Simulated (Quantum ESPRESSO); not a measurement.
# Grüneisen parameters and expansion of KBr (Fm-3m), part 3 of 8

Which modes of KBr drive its thermal expansion?

Measurements to reproduce:
- volume expansion coefficient 116.1 1e-6/K and heat capacity C_P per formula unit 52.3 J/mol/K near room temperature (given in “High-Throughput Prediction of Finite-Temperature Properties using the Quasi-Harmonic Approximation”, 2016, arXiv:1603.06924)
- volume expansion coefficient 117.6 1e-6/K near room temperature (given in “Descriptors for thermal expansion in solids”, 2017, arXiv:1701.03966)

Quantum ESPRESSO 7.5; DFT LDA, scalar-relativistic, plane waves, PseudoDojo norm-conserving pseudopotentials.

So far. Step 2 (Probe on a coarse mesh): The start is under -1.7 GPa at this level and looks like an insulator or semiconductor on this mesh. Step 3 (Relaxation): After the last step pw.x solved the final cell once more on a basis chosen for it, which moves the energy without moving the atoms.

**4. Ground state at this cell**

A tight ground state at this cell gives the energy of this member; its pressure is the stress at this cutoff, which can carry an offset from the finite basis.

File scf.in:

```
&CONTROL
  calculation = 'scf'
  prefix      = 'x'
  outdir      = './tmp'
  pseudo_dir  = './pseudo'
  tprnfor     = .true.
  tstress     = .true.
/
&SYSTEM
  ibrav       = 0
  nat         = 2
  ntyp        = 2
  ecutwfc     = 72.0
  occupations = 'fixed'
  nbnd        = 10
/
&ELECTRONS
  conv_thr         = 1.0d-12
  mixing_beta      = 0.7
  electron_maxstep = 100
/
ATOMIC_SPECIES
 K      39.0983  K.upf
 Br     79.9040  Br.upf
CELL_PARAMETERS angstrom
     0.000000000    3.184939001    3.184939001
     3.184939001    0.000000000    3.184939001
     3.184939001    3.184939001    0.000000000
ATOMIC_POSITIONS crystal
 K      0.000000000   0.000000000   0.000000000
 Br     0.500000000   0.500000000   0.500000000
K_POINTS automatic
 6 6 6 0 0 0
```

Run with:

```sh
OMP_NUM_THREADS=1 mpirun -n 8 pw.x -nk 8 -in scf.in > scf.out
```

Output:

```text
[banner, memory and clock lines left out]
Program PWSCF v.7.5

     Message from routine setup:
     using ibrav=0 with symmetry is DISCOURAGED, use correct ibrav instead

     G-vector sticks info

     bravais-lattice index     =            0
     lattice parameter (alat)  =       8.5117  a.u.
     unit-cell volume          =     436.0436 (a.u.)^3
     number of atoms/cell      =            2
     number of atomic types    =            2
     number of electrons       =        16.00
     number of Kohn-Sham states=           10
     kinetic-energy cutoff     =      72.0000  Ry
     charge density cutoff     =     288.0000  Ry
     scf convergence threshold =      1.0E-12
     mixing beta               =       0.7000
     number of iterations used =            8  plain     mixing
     Exchange-correlation= SLA  PW   NOGX NOGC
                           (   1   4   0   0   0   0   0)

     celldm(1)=   8.511674  celldm(2)=   0.000000  celldm(3)=   0.000000
     celldm(4)=   0.000000  celldm(5)=   0.000000  celldm(6)=   0.000000

     crystal axes: (cart. coord. in units of alat)
               a(1) = (   0.000000   0.707107   0.707107 )
               a(2) = (   0.707107   0.000000   0.707107 )
               a(3) = (   0.707107   0.707107   0.000000 )

     reciprocal axes: (cart. coord. in units 2 pi/alat)
               b(1) = ( -0.707107  0.707107  0.707107 )
               b(2) = (  0.707107 -0.707107  0.707107 )
               b(3) = (  0.707107  0.707107 -0.707107 )

     PseudoPot. # 1 for K  read from file:
     ./pseudo/K.upf
     Pseudo is Norm-conserving + core correction, Zval =  9.0
     Using radial grid of 2170 points,  6 beta functions with:
                l(1) =   0
                l(2) =   0
                l(3) =   1
                l(4) =   1
                l(5) =   2
                l(6) =   2

     PseudoPot. # 2 for Br read from file:
     ./pseudo/Br.upf
     Pseudo is Norm-conserving + core correction, Zval =  7.0
     Using radial grid of 1084 points,  6 beta functions with:
                l(1) =   0
                l(2) =   0
                l(3) =   1
                l(4) =   1
                l(5) =   2
                l(6) =   2

     atomic species   valence    mass     pseudopotential
     K                 9.00    39.09830     K ( 1.00)
     Br                7.00    79.90400     Br( 1.00)

     48 Sym. Ops., with inversion, found

   Cartesian axes

     site n.     atom                  positions (alat units)
         1        K      tau(   1) = (   0.0000000   0.0000000   0.0000000  )
         2        Br     tau(   2) = (   0.7071068   0.7071068   0.7071068  )

     number of k points=    16
                       cart. coord. in units 2pi/alat
        k(    1) = (   0.0000000   0.0000000   0.0000000), wk =   0.0092593
        k(    2) = (   0.1178511   0.1178511  -0.1178511), wk =   0.0740741
        k(    3) = (   0.2357023   0.2357023  -0.2357023), wk =   0.0740741
        k(    4) = (  -0.3535534  -0.3535534   0.3535534), wk =   0.0370370
        k(    5) = (   0.2357023   0.0000000  -0.0000000), wk =   0.0555556
        k(    6) = (   0.3535534   0.1178511  -0.1178511), wk =   0.2222222
        k(    7) = (  -0.2357023  -0.4714045   0.4714045), wk =   0.2222222
        k(    8) = (  -0.1178511  -0.3535534   0.3535534), wk =   0.2222222
        k(    9) = (   0.0000000  -0.2357023   0.2357023), wk =   0.1111111
        k(   10) = (   0.4714045   0.0000000  -0.0000000), wk =   0.0555556
        k(   11) = (  -0.1178511  -0.5892557   0.5892557), wk =   0.2222222
        k(   12) = (  -0.0000000  -0.4714045   0.4714045), wk =   0.1111111
        k(   13) = (  -0.7071068   0.0000000   0.0000000), wk =   0.0277778
        k(   14) = (  -0.2357023  -0.4714045   0.7071068), wk =   0.2222222
        k(   15) = (  -0.1178511  -0.3535534   0.5892557), wk =   0.2222222
        k(   16) = (  -0.7071068   0.2357023   0.0000000), wk =   0.1111111

     Dense  grid:    35845 G-vectors     FFT dimensions: (  45,  45,  45)

     Initial potential from superposition of free atoms

     starting charge      15.9839, renormalised to      16.0000
     Starting wfcs are    9 randomized atomic wfcs +    1 random wfcs

     per-process dynamical memory:    24.6 Mb

     Self-consistent Calculation

     iteration #  1     ecut=    72.00 Ry     beta= 0.70
     Davidson diagonalization with overlap
     ethr =  1.00E-02,  avg # of iterations =  7.2

     Threshold (ethr) on eigenvalues was too large:
     Diagonalizing with lowered threshold

     Davidson diagonalization with overlap
     ethr =  2.40E-04,  avg # of iterations =  3.5

     total energy              =     -91.65484984 Ry
     estimated scf accuracy    <       0.03597950 Ry

     iteration #  2     ecut=    72.00 Ry     beta= 0.70
     Davidson diagonalization with overlap
     ethr =  2.25E-04,  avg # of iterations =  2.4

     total energy              =     -91.66491276 Ry
     estimated scf accuracy    <       0.00731223 Ry

     iteration #  3     ecut=    72.00 Ry     beta= 0.70
     Davidson diagonalization with overlap
     ethr =  4.57E-05,  avg # of iterations =  3.7

     total energy              =     -91.66657829 Ry
     estimated scf accuracy    <       0.00013058 Ry

     iteration #  4     ecut=    72.00 Ry     beta= 0.70
     Davidson diagonalization with overlap
     ethr =  8.16E-07,  avg # of iterations =  7.4

     total energy              =     -91.66663891 Ry
     estimated scf accuracy    <       0.00000532 Ry

     iteration #  5     ecut=    72.00 Ry     beta= 0.70
     Davidson diagonalization with overlap
     ethr =  3.32E-08,  avg # of iterations =  3.4

     total energy              =     -91.66664123 Ry
     estimated scf accuracy    <       0.00000016 Ry

     iteration #  6     ecut=    72.00 Ry     beta= 0.70
     Davidson diagonalization with overlap
     ethr =  1.01E-09,  avg # of iterations =  3.9

     total energy              =     -91.66664126 Ry
     estimated scf accuracy    <       0.00000010 Ry

     iteration #  7     ecut=    72.00 Ry     beta= 0.70
     Davidson diagonalization with overlap
     ethr =  6.38E-10,  avg # of iterations =  2.0

     total energy              =     -91.66664128 Ry
     estimated scf accuracy    <          1.2E-09 Ry

     iteration #  8     ecut=    72.00 Ry     beta= 0.70
     Davidson diagonalization with overlap
     ethr =  7.60E-12,  avg # of iterations =  4.5

     total energy              =     -91.66664128 Ry
     estimated scf accuracy    <          4.4E-11 Ry

     iteration #  9     ecut=    72.00 Ry     beta= 0.70
     Davidson diagonalization with overlap
     ethr =  2.72E-13,  avg # of iterations =  3.8

     total energy              =     -91.66664128 Ry
     estimated scf accuracy    <          5.7E-12 Ry

     iteration # 10     ecut=    72.00 Ry     beta= 0.70
     Davidson diagonalization with overlap
     ethr =  1.00E-13,  avg # of iterations =  2.0

     End of self-consistent calculation

          k = 0.0000 0.0000 0.0000 (  4573 PWs)   bands (ev):

   -25.6447 -10.8985  -9.3273  -9.3273  -9.3273   1.6140   1.6140   1.6140
     5.9387   8.9683

          k = 0.1179 0.1179-0.1179 (  4498 PWs)   bands (ev):

   -25.6419 -10.9525  -9.3293  -9.3293  -9.2497   1.1408   1.4913   1.4913
     6.6888   8.8360

          k = 0.2357 0.2357-0.2357 (  4498 PWs)   bands (ev):

   -25.6363 -11.0487  -9.3332  -9.3332  -9.1049   0.4272   1.2653   1.2653
     7.7641   9.3015

          k =-0.3536-0.3536 0.3536 (  4476 PWs)   bands (ev):

   -25.6336 -11.0921  -9.3352  -9.3352  -9.0363   0.1329   1.1605   1.1605
     8.0840   9.9255

          k = 0.2357 0.0000-0.0000 (  4516 PWs)   bands (ev):

   -25.6410 -10.9456  -9.3421  -9.3421  -9.2394   1.0166   1.5069   1.5069
     6.8333   8.2613

          k = 0.3536 0.1179-0.1179 (  4512 PWs)   bands (ev):

   -25.6364 -10.9829  -9.3516  -9.3489  -9.1837   0.6037   1.2821   1.3508
     7.7670   8.2592

          k =-0.2357-0.4714 0.4714 (  4484 PWs)   bands (ev):

   -25.6328 -11.0230  -9.3647  -9.3483  -9.1201   0.3336   1.0756   1.1901
     8.2342   9.4163

          k =-0.1179-0.3536 0.3536 (  4506 PWs)   bands (ev):

   -25.6337 -11.0286  -9.3761  -9.3355  -9.1066   0.3679   1.1352   1.1748
     8.3122   9.2943

          k = 0.0000-0.2357 0.2357 (  4519 PWs)   bands (ev):

   -25.6382 -10.9953  -9.3591  -9.3260  -9.1690   0.7190   1.3199   1.3696
     7.5458   8.6295

          k = 0.4714 0.0000-0.0000 (  4512 PWs)   bands (ev):

   -25.6339 -10.8896  -9.3722  -9.3722  -9.3067   0.5974   1.3426   1.3426
     7.3665   8.2163

          k =-0.1179-0.5893 0.5893 (  4494 PWs)   bands (ev):

   -25.6312 -10.8636  -9.4295  -9.3745  -9.3011   0.6375   1.0868   1.2498
     7.5290   9.1755

          k =-0.0000-0.4714 0.4714 (  4490 PWs)   bands (ev):

   -25.6311 -10.9375  -9.4360  -9.3562  -9.1923   0.6144   0.8773   1.1676
     8.3841   9.6146

          k =-0.7071 0.0000 0.0000 (  4456 PWs)   bands (ev):

   -25.6304 -10.7680  -9.4810  -9.3874  -9.3874   0.6511   1.2800   1.2800
     7.0317   8.8761

          k =-0.2357-0.4714 0.7071 (  4509 PWs)   bands (ev):

   -25.6329 -10.9541  -9.3933  -9.3632  -9.1928   0.5331   1.1572   1.1660
     8.1614   8.7561

          k =-0.1179-0.3536 0.5893 (  4478 PWs)   bands (ev):

   -25.6311 -10.9376  -9.4097  -9.3889  -9.1858   0.5857   0.9657   1.1064
     8.6732   9.0521

          k =-0.7071 0.2357 0.0000 (  4496 PWs)   bands (ev):

   -25.6303 -10.8517  -9.4575  -9.4107  -9.2582   0.7688   1.0074   1.0745
     7.8914   9.6619

     highest occupied, lowest unoccupied level (ev):     1.6140    5.9387

!    total energy              =     -91.66664128 Ry
     estimated scf accuracy    <          3.2E-13 Ry

     The total energy is the sum of the following terms:
     one-electron contribution =     -25.90345382 Ry
     hartree contribution      =      18.03379486 Ry
     xc contribution           =     -22.87494016 Ry
     ewald contribution        =     -60.92204215 Ry

     convergence has been achieved in  10 iterations

     Forces acting on atoms (cartesian axes, Ry/au):

     atom    1 type  1   force =    -0.00000000   -0.00000000    0.00000000
     atom    2 type  2   force =     0.00000000   -0.00000000    0.00000000

     Total force =     0.000000     Total SCF correction =     0.000000

     Computing stress (Cartesian axis) and pressure

          total   stress  (Ry/bohr**3)                   (kbar)     P=       -0.05
  -0.00000032   0.00000000   0.00000000           -0.05        0.00        0.00
   0.00000000  -0.00000032   0.00000000            0.00       -0.05        0.00
   0.00000000   0.00000000  -0.00000032            0.00        0.00       -0.05

     XML data file, charge density, pseudopotentials, collected wavefunctions
```

Wall time 3.2 s (8 MPI ranks of Intel Xeon 6975P-C (Granite Rapids), shared host); 23 s of CPU time.

On a basis chosen for the relaxed cell the pressure is -0.005 GPa, small enough for phonons.

(Part 3 of 8 ends here.)

[Logs are printed without paths, hosts, clocks, repeated set-up lines and the standing remarks that a program may print on its own settings, such as how far it seeks lower states.]

[Hosts, paths, dates, database ids (printed as entryN), source tags and the programs' standing remarks are cut or masked in the printed files.]

[A step with changed settings may run another functional than the one named; its input shows which.]

[Of the runs on displaced cells, only some may be shown.]
